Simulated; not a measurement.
# BP (F-43m): Na_B, q = 0

One charge state (0) of a substitutional impurity in BP (F-43m), run in a cell of 54 host atoms with 1 B taken out and 1 Na put in.

Calculated with an electronic-structure code; plane-wave PAW DFT, r2SCAN; relaxation and single points of a defect supercell.

### Step 1. Set-up

The cell holds 54 atoms: 26 B, 27 P and 1 Na. Its edges and angles: a = 9.623 Å, b = 9.623 Å, c = 9.623 Å, α = 60.0°, β = 60.0°, γ = 60.0°. It derives from BP (space group F-43m). Nearest the centre at fractional (0.667, 0.333, 0.667): Na47 at 0.00 Å, P22 at 1.96 Å, P40 at 1.96 Å, P24 at 1.96 Å, P28 at 1.96 Å, B41 at 3.21 Å, B35 at 3.21 Å, B29 at 3.21 Å.

As a file:

```xyz
54
Lattice="0.0000 6.8046 6.8046 6.8046 0.0000 6.8046 6.8046 6.8046 0.0000" Properties=species:S:1:pos:R:3 pbc="T T T"
B     0.0000    0.0000    0.0000
P     3.4023    3.4023    3.4023
B     2.2682    2.2682    0.0000
P     5.6705    5.6705    3.4023
B     4.5364    4.5364    0.0000
P     7.9386    7.9386    3.4023
B     2.2682    0.0000    2.2682
P     5.6705    3.4023    5.6705
B     4.5364    2.2682    2.2682
P     7.9386    5.6705    5.6705
B     6.8046    4.5364    2.2682
P    10.2068    7.9386    5.6705
B     4.5364    0.0000    4.5364
P     7.9386    3.4023    7.9386
B     6.8046    2.2682    4.5364
P    10.2068    5.6705    7.9386
B     9.0727    4.5364    4.5364
P    12.4750    7.9386    7.9386
B     0.0000    2.2682    2.2682
P     3.4023    5.6705    5.6705
B     2.2682    4.5364    2.2682
P     5.6705    7.9386    5.6705
B     4.5364    6.8046    2.2682
P     7.9386   10.2068    5.6705
B     2.2682    2.2682    4.5364
P     5.6705    5.6705    7.9386
B     4.5364    4.5364    4.5364
P     7.9386    7.9386    7.9386
B     6.8046    6.8046    4.5364
P    10.2068   10.2068    7.9386
B     4.5364    2.2682    6.8046
P     7.9386    5.6705   10.2068
B     6.8046    4.5364    6.8046
P    10.2068    7.9386   10.2068
B     9.0727    6.8046    6.8046
P    12.4750   10.2068   10.2068
B     0.0000    4.5364    4.5364
P     3.4023    7.9386    7.9386
B     2.2682    6.8046    4.5364
P     5.6705   10.2068    7.9386
B     4.5364    9.0727    4.5364
P     7.9386   12.4750    7.9386
B     2.2682    4.5364    6.8046
P     5.6705    7.9386   10.2068
B     4.5364    6.8046    6.8046
P     7.9386   10.2068   10.2068
Na    6.8046    9.0727    6.8046
P    10.2068   12.4750   10.2068
B     4.5364    4.5364    9.0727
P     7.9386    7.9386   12.4750
B     6.8046    6.8046    9.0727
P    10.2068   10.2068   12.4750
B     9.0727    9.0727    9.0727
P    12.4750   12.4750   12.4750
```

The host's dielectric constants go in as inputs: 9.31 for the electrons alone, 9.42 with the ions, computed on the host (DFPT, PBEsol, on the r2SCAN cell), and a cell off the functional's own equilibrium shifts the ionic part.

The cell's shortest repeat is 9.6 Å.

Spin is on, and the cell's moment is fixed at 2 μB.

### Step 2. Relaxing the atoms, r2SCAN

Random displacements of about 0.05 Å break the site symmetry at the start, so that the relaxation can reach a distorted minimum if there is one. Forces are taken on a 2×2×2 shifted mesh. The moment is locked at 2 μB to get this spin state; other moments, where tried, are runs of their own.

File q0_M2.relax/input.yaml:

```yaml
crystal:
  lattice:
    - [0.0, 2.26818541, 2.26818541]
    - [2.26818541, 0.0, 2.26818541]
    - [2.26818541, 2.26818541, 0.0]
  atoms:
    - { symbol: B, position: [0.0, 0.0, 0.0] }
    - { symbol: P, position: [0.75, 0.75, 0.75] }
  supercell: [3, 3, 3]
  defects: [{ substitution: { at: 46, symbol: Na } }]
basis:
  ecutwfc: 500
  xc_grid: 2
hamiltonian:
  xc: r2scan
  pseudopotentials: { kind: paw, paw: { folder: soft_1 } }
kpoints:
  mp_grid: { grid: [2, 2, 2], shift: [0.5, 0.5, 0.5] }
magnetization:
  spin_polarized: true
  initial_magnetization: 2
  spin_locking: { lock_magnetization: hard }
scf:
  occupations: { method: fixed }
  max_iter: 60
output:
  forces: true
  charged_corrections: { epsilon: 9.31, static_epsilon: 9.42 }
relax:
  f_tol: 0.02
  max_steps: 80
  random_displacement: { amplitude: 0.05, seed: 8038 }
checkpoint:
  write: "../q0_M2.relax.run"
  compress: false
  write_wavefunctions: true
  write_every: 100000
```

Run with:

```
dft run input.yaml --threads 4 --pin off --max-ram 7536MiB --backend cpu --events-out ev --progress --plain --runs-dir out
```

Numbers of over 12 decimals in the logs are rounded to 6 here.

Output:

```text
[... repeated set-up lines and file paths are left out, and long positions are rounded to six places ...]
Warning: This run holds its total moment fixed (magnetization.spin_locking.lock_magnetization: hard) and mixes its density by anderson or broyden (scf.mixing.algorithm, typed or taken by auto). [...]
Engine: dft, x86_64-unknown-linux-gnu
Pseudopotentials: kind: paw
Pseudopotential: B, paw, valence charge 3, recommended cutoff 500 eV (meta_gga), soft_1/B.paw
Pseudopotential: P, paw, valence charge 5, recommended cutoff 500 eV (meta_gga), soft_1/P.paw
Pseudopotential: Na, paw, valence charge 9, recommended cutoff 500 eV (meta_gga), soft_1/Na.paw
Functional definition: r2SCAN
  parameter k0 = 0.174
  parameter k1 = 0.065
  parameter a1 = 4.9479
  exchange = r2scan_x(k0 = k0, k1 = k1, a1 = a1)
  correlation = r2scan_c
Crystal: 54 atoms, lattice volume = 630.129 Å³
Basis set: ecut = 500 eV, 16049 PW (Γ), exchange–correlation on 144×144×144 points (8 copies of the dense FFT grid, shifted against one another)
Bands: 166, of which v1, the nominal top of the filled ones, is band 111 counted from 1 (110 counted from 0)
Symmetry: 1 space group operations
k-points: 4 of 8 (time reversal used)
Non-local potential: B, projectors of the file, l = 0: 2, l = 1: 2, l = 2: 1
Non-local potential: P, projectors of the file, l = 0: 2, l = 1: 2, l = 2: 1
Non-local potential: Na, projectors of the file, l = 0: 3, l = 1: 2, l = 2: 1
PAW form: soft (Blöchl's): semilocal exchange-correlation on the pseudo side does not see the compensation charge
PAW frozen core: B, regenerated for the run's functional (the file was generated under x = pbe(κ = 0.804, μ = 0.219515), c = pbe(β = 0.066725))
PAW frozen core: P, regenerated for the run's functional (the file was generated under x = pbe(κ = 0.804, μ = 0.219515), c = pbe(β = 0.066725))
PAW frozen core: Na, regenerated for the run's functional (the file was generated under x = pbe(κ = 0.804, μ = 0.219515), c = pbe(β = 0.066725))
PAW one-centre angular grid: B, 302 points (default); XC on 223 of its mesh's 2233 points in the sphere
PAW one-centre angular grid: P, 302 points (default); XC on 160 Gauss nodes
PAW one-centre angular grid: Na, 302 points (default); XC on 317 of its mesh's 2451 points in the sphere
Initial density: superposition of atomic densities (chi_scale 0.1, normalization cell, long waves kept (reshape's long-wave potential 0.12 eV rms))
Starting moments: Σ|m| = 2 μB on 54 of 54 sites
Initial wavefunctions: pseudopotential atomic-orbital guess
Functional: x = r2scan, c = r2scan; τ floored in thin density (d = 2e-4 eV/Å³)
SCF iter   1: F=—  HF=-26079.027169 eV  |F-HF|=—  |Δ(HF+E_count)|=         —  Δρ=4.29e-2 (↑4.29e-2 ↓4.12e-2)  dr2=5.37e1  dr2_τ=1.33e0  dr2_m=3.58e-2  M=2.000 μB ∫|m|=2.001 μB  β_m=1.20  ethr=3.10e-3  ⟨swp⟩=6.5  Hψ=4902  notcnv=0  defer=401
preconditioner: auto → Resta (q_TF=auto, 2.293 Å⁻¹)  ε∞=4.5  [insulator: Δε(μ)=0.197 eV  Ē_g=11.569 eV  n_scr=136 (ndim 8)  ℏωp=21.6 eV  f_vac=0.000  ε∞_Penn≈4.5]
spin=Collinear: Resta preconditioning applied to the charge; magnetization (m = ρ↑ − ρ↓) channel mixes plain (no charge-response kernel on spin).
SCF iter   2: F=—  HF=-26072.289124 eV  |F-HF|=—  |Δ(HF+E_count)|=    6.74e0  Δρ=2.92e-2 (↑2.92e-2 ↓2.90e-2)  dr2=2.31e1  dr2_τ=4.80e-2  dr2_m=1.30e-2  M=2.000 μB ∫|m|=2.094 μB  β_m=1.20  ethr=3.10e-3  ⟨swp⟩=3.0  Hψ=2063  notcnv=0  defer=418  κ⁻¹=1.0e0(r=1)
SCF iter   3: F=—  HF=-26068.934781 eV  |F-HF|=—  |Δ(HF+E_count)|=    3.35e0  Δρ=1.11e-2 (↑1.09e-2 ↓1.11e-2)  dr2=2.81e0  dr2_τ=1.06e-2  dr2_m=6.92e-3  M=2.000 μB ∫|m|=2.153 μB  β_m=1.20  ethr=3.10e-3  ⟨swp⟩=3.6  Hψ=1926  notcnv=0  defer=419  κ⁻¹=5.4e-2(r=2)
SCF iter   4: F=—  HF=-26068.838513 eV  |F-HF|=—  |Δ(HF+E_count)|=   9.63e-2  Δρ=5.47e-3 (↑5.44e-3 ↓5.47e-3)  dr2=7.80e-1  dr2_τ=2.54e-3  dr2_m=6.36e-4  M=2.000 μB ∫|m|=2.095 μB  β_m=1.20  ethr=1.26e-3  ⟨swp⟩=2.5  Hψ=1732  notcnv=0  defer=420  κ⁻¹=1.1e-2(r=3)
SCF iter   5: F=—  HF=-26068.805703 eV  |F-HF|=—  |Δ(HF+E_count)|=   3.28e-2  Δρ=1.41e-3 (↑1.40e-3 ↓1.41e-3)  dr2=5.35e-2  dr2_τ=4.01e-4  dr2_m=7.72e-4  M=2.000 μB ∫|m|=2.068 μB  β_m=1.20  ethr=3.51e-4  ⟨swp⟩=3.6  Hψ=1996  notcnv=0  defer=424  κ⁻¹=1.1e-3(r=4)
SCF iter   6: F=—  HF=-26068.815544 eV  |F-HF|=—  |Δ(HF+E_count)|=   9.84e-3  Δρ=8.33e-4 (↑8.33e-4 ↓7.71e-4)  dr2=1.09e-2  dr2_τ=1.55e-4  dr2_m=1.57e-4  M=2.000 μB ∫|m|=2.085 μB  β_m=1.20  ethr=2.41e-5  ⟨swp⟩=3.6  Hψ=1778  notcnv=0  defer=424  κ⁻¹=2.8e-4(r=5)
SCF iter   7: F=—  HF=-26068.818883 eV  |F-HF|=—  |Δ(HF+E_count)|=   3.34e-3  Δρ=4.16e-4 (↑4.16e-4 ↓3.86e-4)  dr2=1.77e-3  dr2_τ=5.57e-5  dr2_m=5.27e-5  M=2.000 μB ∫|m|=2.086 μB  β_m=1.20  ethr=4.90e-6  ⟨swp⟩=3.0  Hψ=1991  notcnv=0  defer=424  κ⁻¹=4.8e-5(r=6)
SCF iter   8: F=—  HF=-26068.819875 eV  |F-HF|=—  |Δ(HF+E_count)|=   9.92e-4  Δρ=2.01e-4 (↑1.82e-4 ↓2.01e-4)  dr2=5.06e-4  dr2_τ=1.20e-5  dr2_m=4.16e-6  M=2.000 μB ∫|m|=2.080 μB  β_m=1.20  ethr=7.98e-7  ⟨swp⟩=2.9  Hψ=2318  notcnv=0  defer=424  κ⁻¹=1.0e-5(r=7)
SCF iter   9: F=—  HF=-26068.820115 eV  |F-HF|=—  |Δ(HF+E_count)|=   2.40e-4  Δρ=6.09e-5 (↑5.63e-5 ↓6.09e-5)  dr2=4.51e-5  dr2_τ=4.45e-7  dr2_m=2.99e-6  M=2.000 μB ∫|m|=2.080 μB  β_m=1.20  ethr=2.28e-7  ⟨swp⟩=3.0  Hψ=1810  notcnv=0  defer=424  κ⁻¹=2.9e-6(r=8)
SCF iter  10: F=—  HF=-26068.820154 eV  |F-HF|=—  |Δ(HF+E_count)|=   3.93e-5  Δρ=1.50e-5 (↑1.50e-5 ↓1.32e-5)  dr2=4.22e-6  dr2_τ=1.44e-7  dr2_m=1.20e-7  M=2.000 μB ∫|m|=2.081 μB  β_m=1.20  ethr=4.50e-9  ⟨swp⟩=5.2  Hψ=4163  notcnv=0  κ⁻¹=4.2e-7(r=8)
SCF iter  11: F=-26068.820152 eV  HF=-26068.820153 eV  |F-HF|=1.10e-6  |Δ(HF+E_count)|=   1.05e-6  Δρ=7.33e-6 (↑6.96e-6 ↓7.33e-6)  dr2=9.14e-7  dr2_τ=6.44e-8  dr2_m=1.50e-8  M=2.000 μB ∫|m|=2.081 μB  ethr=1.90e-9  ⟨swp⟩=4.1  Hψ=3238  notcnv=0
SCF 1 converged in 11 iterations: F = -26068.820152 eV  dr2 = 9.14e-7
  greatest PAW one-centre occupation: 1.006 electrons in one spin orbital (limit 2), on the Na atom at site 46 (counted from 0), in its partial waves of l = 1
relax step   1: F+E_penalty+E_count = -26068.82015233 eV  Δ(F+E_penalty+E_count) = +0.000e0 eV  max|allowed force component| = 6.564e0 eV/Å  Δτ_max = 0.0000 Å  (11 SCF iters, dr2 threshold 1.00e-5 eV, accepted)
[... the SCF cycles and remarks between the steps are left out from here to the last step ...]
relax step   2: F+E_penalty+E_count = -26074.07446899 eV  Δ(F+E_penalty+E_count) = -5.254e0 eV  max|allowed force component| = 2.992e0 eV/Å  Δτ_max = 0.1949 Å  (7 SCF iters, dr2 threshold 1.00e-4 eV, accepted)
[...]
SCF iter   1: F=—  HF=-26075.966973 eV  |F-HF|=—  |Δ(HF+E_count)|=         —  Δρ=4.84e-4 (↑4.82e-4 ↓4.84e-4)  dr2=3.27e-3  dr2_τ=4.16e-3  dr2_m=6.58e-5  M=2.000 μB ∫|m|=2.073 μB  β_m=1.20  ethr=1.51e-5  ⟨swp⟩=6.0  Hψ=2833  notcnv=0  defer=424
SCF iter   2: F=—  HF=-26075.983198 eV  |F-HF|=—  |Δ(HF+E_count)|=   1.62e-2  Δρ=3.64e-4 (↑3.64e-4 ↓3.56e-4)  dr2=1.69e-3  dr2_τ=4.65e-5  dr2_m=3.82e-6  M=2.000 μB ∫|m|=2.073 μB  β_m=1.20  ethr=1.47e-6  ⟨swp⟩=2.5  Hψ=2300  notcnv=0  defer=424  κ⁻¹=1.0e0(r=1)
SCF iter   3: F=—  HF=-26075.983152 eV  |F-HF|=—  |Δ(HF+E_count)|=   4.60e-5  Δρ=1.82e-4 (↑1.76e-4 ↓1.82e-4)  dr2=3.85e-4  dr2_τ=9.69e-6  dr2_m=6.78e-7  M=2.000 μB ∫|m|=2.073 μB  β_m=1.20  ethr=7.59e-7  ⟨swp⟩=2.0  Hψ=1825  notcnv=0  defer=424  κ⁻¹=1.2e-1(r=2)
SCF iter   4: F=—  HF=-26075.983208 eV  |F-HF|=—  |Δ(HF+E_count)|=   5.67e-5  Δρ=5.32e-5 (↑5.10e-5 ↓5.32e-5)  dr2=5.57e-5  dr2_τ=3.63e-7  dr2_m=4.73e-7  M=2.000 μB ∫|m|=2.073 μB  β_m=1.20  ethr=1.73e-7  ⟨swp⟩=2.2  Hψ=1828  notcnv=0  defer=422  κ⁻¹=3.9e-3(r=3)
SCF iter   5: F=—  HF=-26075.983010 eV  |F-HF|=—  |Δ(HF+E_count)|=   1.99e-4  Δρ=1.82e-5 (↑1.82e-5 ↓1.43e-5)  dr2=4.43e-6  dr2_τ=8.12e-8  dr2_m=2.23e-7  M=2.000 μB ∫|m|=2.073 μB  β_m=1.20  ethr=2.51e-8  ⟨swp⟩=2.9  Hψ=1840  notcnv=0  defer=422  κ⁻¹=9.4e-4(r=4)
SCF iter   6: F=—  HF=-26075.983011 eV  |F-HF|=—  |Δ(HF+E_count)|=   1.71e-6  Δρ=9.42e-6 (↑9.42e-6 ↓9.27e-6)  dr2=1.42e-6  dr2_τ=3.05e-8  dr2_m=2.60e-8  M=2.000 μB ∫|m|=2.073 μB  β_m=1.20  ethr=1.99e-9  ⟨swp⟩=2.2  Hψ=1827  notcnv=0  defer=422  κ⁻¹=1.3e-4(r=5)
SCF iter   7: F=—  HF=-26075.983012 eV  |F-HF|=—  |Δ(HF+E_count)|=   5.86e-7  Δρ=4.77e-6 (↑4.26e-6 ↓4.77e-6)  dr2=3.13e-7  dr2_τ=7.37e-9  dr2_m=7.79e-9  M=2.000 μB ∫|m|=2.073 μB  β_m=1.20  ethr=6.37e-10  ⟨swp⟩=3.0  Hψ=1840  notcnv=0  defer=422  κ⁻¹=3.7e-5(r=6)
SCF iter   8: F=—  HF=-26075.983012 eV  |F-HF|=—  |Δ(HF+E_count)|=   2.73e-7  Δρ=1.56e-6 (↑1.46e-6 ↓1.56e-6)  dr2=3.85e-8  dr2_τ=5.55e-10  dr2_m=3.77e-9  M=2.000 μB ∫|m|=2.073 μB  β_m=1.20  ethr=4.50e-11  ⟨swp⟩=5.1  Hψ=4086  notcnv=0  κ⁻¹=6.1e-6(r=7)
SCF iter   9: F=-26075.983012 eV  HF=-26075.983012 eV  |F-HF|=3.27e-9  |Δ(HF+E_count)|=   3.72e-8  Δρ=7.08e-7 (↑7.08e-7 ↓6.94e-7)  dr2=1.18e-8  dr2_τ=8.65e-11  dr2_m=6.65e-11  M=2.000 μB ∫|m|=2.073 μB  ethr=1.74e-11  ⟨swp⟩=5.0  Hψ=3511  notcnv=0
SCF 11 converged in 9 iterations: F = -26075.983012 eV  dr2 = 1.18e-8
relax step  11: F+E_penalty+E_count = -26075.98301211 eV  Δ(F+E_penalty+E_count) = -1.522e-4 eV  max|allowed force component| = 8.426e-3 eV/Å  Δτ_max = 0.0351 Å  (9 SCF iters, accepted)
NSCF: frozen V_eff on 4 k-points
the band table was solved once a step of the walk had ended and its energy, with any forces and stress, was formed, with the checks that follow a solve (7980 applications of the Hamiltonian). They found nothing against the state; [...]
iter 1 solved again at ethr=5.31e-12 eV; its pass at ethr=3.10e-3 eV (dr2=1.18e-8 eV) is discarded
SCF iter   1: F=—  HF=-26075.983012 eV  |F-HF|=—  |Δ(HF+E_count)|=         —  Δρ=7.09e-7 (↑7.09e-7 ↓6.94e-7)  dr2=1.18e-8  dr2_τ=8.65e-11  dr2_m=6.69e-11  M=2.000 μB ∫|m|=2.073 μB  β_m=1.20  ethr=5.31e-12  ⟨swp⟩=1.0  Hψ=3688  notcnv=0
SCF iter   2: F=-26075.983012 eV  HF=-26075.983012 eV  |F-HF|=2.71e-9  |Δ(HF+E_count)|=   2.59e-9  Δρ=5.25e-7 (↑5.21e-7 ↓5.25e-7)  dr2=6.24e-9  dr2_τ=4.32e-11  dr2_m=3.95e-12  M=2.000 μB ∫|m|=2.073 μB  ethr=5.31e-12  ⟨swp⟩=3.0  Hψ=2299  notcnv=0
SCF 12 converged in 2 iterations: F = -26075.983012 eV  dr2 = 6.24e-9
NSCF: frozen V_eff on 4 k-points
the band table was solved once a step of the walk had ended and its energy, with any forces and stress, was formed, with the checks that follow a solve (4928 applications of the Hamiltonian). They found nothing against the state; [...]
SCF converged after 2 iterations
Stability not checked: this state was not tested for a lower state beside it, because the mixer in use, unlike msr1, does not test its closes by its own steps (another_mixer; see scf.mixing.algorithm and scf.lower_state_search)
Magnetization: 2.0000 μB (112.0000 up, 110.0000 down)
Absolute magnetization: 2.0754 μB (∫|ρ↑−ρ↓|, with the PAW one-centre terms)
Spin contamination: 0.0109 ħ² per cell (⟨S²⟩ above its minimum at these occupations)
Per-site moments (μB) at R_I (Å): [(-0.00024457, 0.809235), (0.022573, 0.801493), (0.000437179, 0.809094), [... 51 left out ...]
Free energy (F): -26075.983012 eV
Harris-Foulkes:  -26075.983012 eV  (|F-HF|=2.71e-9)
Internal energy: -26075.983012 eV  (E = F + TS)
E sigma→0 (E₀):  -26075.983012 eV
Fermi energy:    9.823645 (↑ 9.823645, ↓ 9.620231) eV
--- Per-component energies (eV) ---
  E_band       = 344.663042
  E_kinetic    = 3344.445249
  E_local      = -3098.670175  (includes V_loc(G=0)·N_el)
  E_nonlocal   = 1327.064610
  E_hartree    = 992.494889
  E_xc         = -2749.991559
  E_vxc        = -2962.639756  (∫ρ·V_xc dr)
  E_paw        = -17651.763371  (= ΣΔE_a)
  E_vpaw       = -386.891550  (= ΣTr[D̂ρ^β])
  E_aug_tail   = -0.000036  (compensation charges beyond the density's cutoff)
  E_vtau       = 136.364925  (kinetic-family band-sum trace: ∫τ·v_τ [+ j·A + Jᵃ·Aᵃ] dr)
  E_ewald      = -8236.604113
  E_core_change = -2.958506  (= ΣΔE_core)
  E_smearing   = -0.000000  (= −TS)
  E_closure    = 0.000000  (closes the sum)
  Σ components = -26075.983012   (vs F -26075.983012, Δ=0.00e0)
--- Forces (eV/Å), atoms counted from 1 ---
  atom   1  B      0.00030168    -0.00085584    -0.00009323
  atom   2  P     -0.00112056     0.00067851    -0.00008630
  [... 19 atoms left out ...]
  atom  22  P      0.00728862     0.00320455     0.00313587
  [... 1 atom left out ...]
  atom  24  P     -0.00134922     0.00030715     0.00198630
  atom  25  B      0.00077748     0.00382966    -0.00099715
  [... 2 atoms left out ...]
  atom  28  P     -0.00854783     0.00553911    -0.00847318
  atom  29  B      0.00266014    -0.00119675    -0.00028829
  [... 5 atoms left out ...]
  atom  35  B      0.00070023    -0.00169936     0.00527951
  [... 4 atoms left out ...]
  atom  40  P      0.00124961     0.00477229     0.00279531
  atom  41  B     -0.00148912     0.00460709    -0.00119658
  [... 3 atoms left out ...]
  atom  45  B     -0.00332214    -0.00363168     0.00319914
  [... 1 atom left out ...]
  atom  47  Na     0.00223685    -0.00540646     0.00132926
  [... 7 atoms left out ...]
  max |Σ_I F_I| component: 7.89e-3 eV/Å
--- Band table (eV; the first three rows and the last of 8) ---
  k-point 0 ↑: bands = ["-44.4092", "-14.9723", "-14.8949", "-14.8928", [... 158 left out ...] "15.7637", "15.9664", "15.9667", "16.4621"]
  k-point 1 ↑: bands = ["-44.4092", "-14.9723", "-14.8949", "-14.8929", [... 158 left out ...] "15.7069", "15.7794", "15.8053", "15.8978"]
  [... further k-points left out ...]
--- Relaxed structure (11 steps of the walk, 11 accepted, 0 SCFs on fresh bases) ---
  F+E_penalty+E_count = -26075.98301211 eV   max|allowed force component| = 8.426e-3 eV/Å
  atoms:
    - { symbol: B, position: [0.000744, 0.001670, 0.000383] }
    - { symbol: P, position: [0.249698, 0.252127, 0.249489] }
    [... 19 atoms left out ...]
    - { symbol: P, position: [0.549039, 0.215999, 0.548406] }
    [... 1 atom left out ...]
    - { symbol: P, position: [0.576489, 0.243677, 0.944988] }
    - { symbol: B, position: [0.332907, 0.334940, 0.002149] }
    [... 2 atoms left out ...]
    - { symbol: P, position: [0.576329, 0.613207, 0.575865] }
    - { symbol: B, position: [0.326422, 0.336412, 0.668752] }
    [... 5 atoms left out ...]
    - { symbol: B, position: [0.332839, 0.669869, 0.667290] }
    [... 4 atoms left out ...]
    - { symbol: P, position: [0.943988, 0.244072, 0.576411] }
    - { symbol: B, position: [0.669320, -0.006306, 0.668891] }
    [... 3 atoms left out ...]
    - { symbol: B, position: [0.669297, 0.336526, 0.326051] }
    [... 1 atom left out ...]
    - { symbol: Na, position: [0.643507, 0.313749, 0.645381] }
    [... 7 atoms left out ...]
```

It took 5.1 min on 4 threads of Intel Xeon 6975P-C (Granite Rapids), shared host; peak memory 3.7 GiB; 19 min of CPU time.

Step by step:

```
step  energy less that of the first step (eV)  largest force component (eV/Å)
   1                                   0.0000                          6.5645
   2                                  -5.2543                          2.9922
   3                                  -6.8818                          0.6660
   4                                  -7.0074                          0.2168
   5                                  -7.0622                          0.1976
   6                                  -7.1488                          0.1444
   7                                  -7.1578                          0.0991
   8                                  -7.1621                          0.0452
   9                                  -7.1627                          0.0158
  10                                  -7.1627                          0.0158
  11                                  -7.1629                          0.0084
```

The atoms that moved most (Å, from the sites as typed, ahead of the random displacement, the mean shift of all atoms taken out):

```
atom      dx      dy      dz  length
 P22  -0.470  -0.467  -0.467   0.811
Na47  -0.279  -0.298  -0.294   0.503
 P28   0.152  -0.094   0.153   0.235
 P24   0.149   0.150  -0.092   0.231
 P40  -0.088   0.143   0.143   0.221
 B41  -0.028   0.037  -0.028   0.055
 B45  -0.029  -0.027   0.037   0.054
 B29   0.034  -0.029  -0.029   0.053
```

The largest force component ends at 0.0084 eV/Å, within the tolerance of 0.02 eV/Å. The energy fell by 7.16 eV, counted from the randomly displaced start.

Neighbours of Na47 at the end:

```
atom  distance (Å)
 P22         2.272
 P28         2.411
 P24         2.411
 P40         2.416
 B29         2.847
 B45         2.858
 B41         2.862
 B35         3.252
 B25         3.254
 B51         3.262
 B37         3.269
  B9         3.275
  B5         3.278
```

(Continued in part 2 of 2.)

[Logs are printed without paths, hosts, clocks, repeated set-up lines and the standing remarks that a program may print on its own settings, such as how far it seeks lower states.]

[Hosts, paths, dates, database ids (printed as entryN), source tags and the programs' standing remarks are cut or masked in the printed files.]

[A defect's name tells the site on which it was built; relaxed atoms can leave that site.]

[For some hosts the program warned that the k-mesh of the response run may be too coarse for force constants and the static dielectric constant; such warnings are not shown here.]
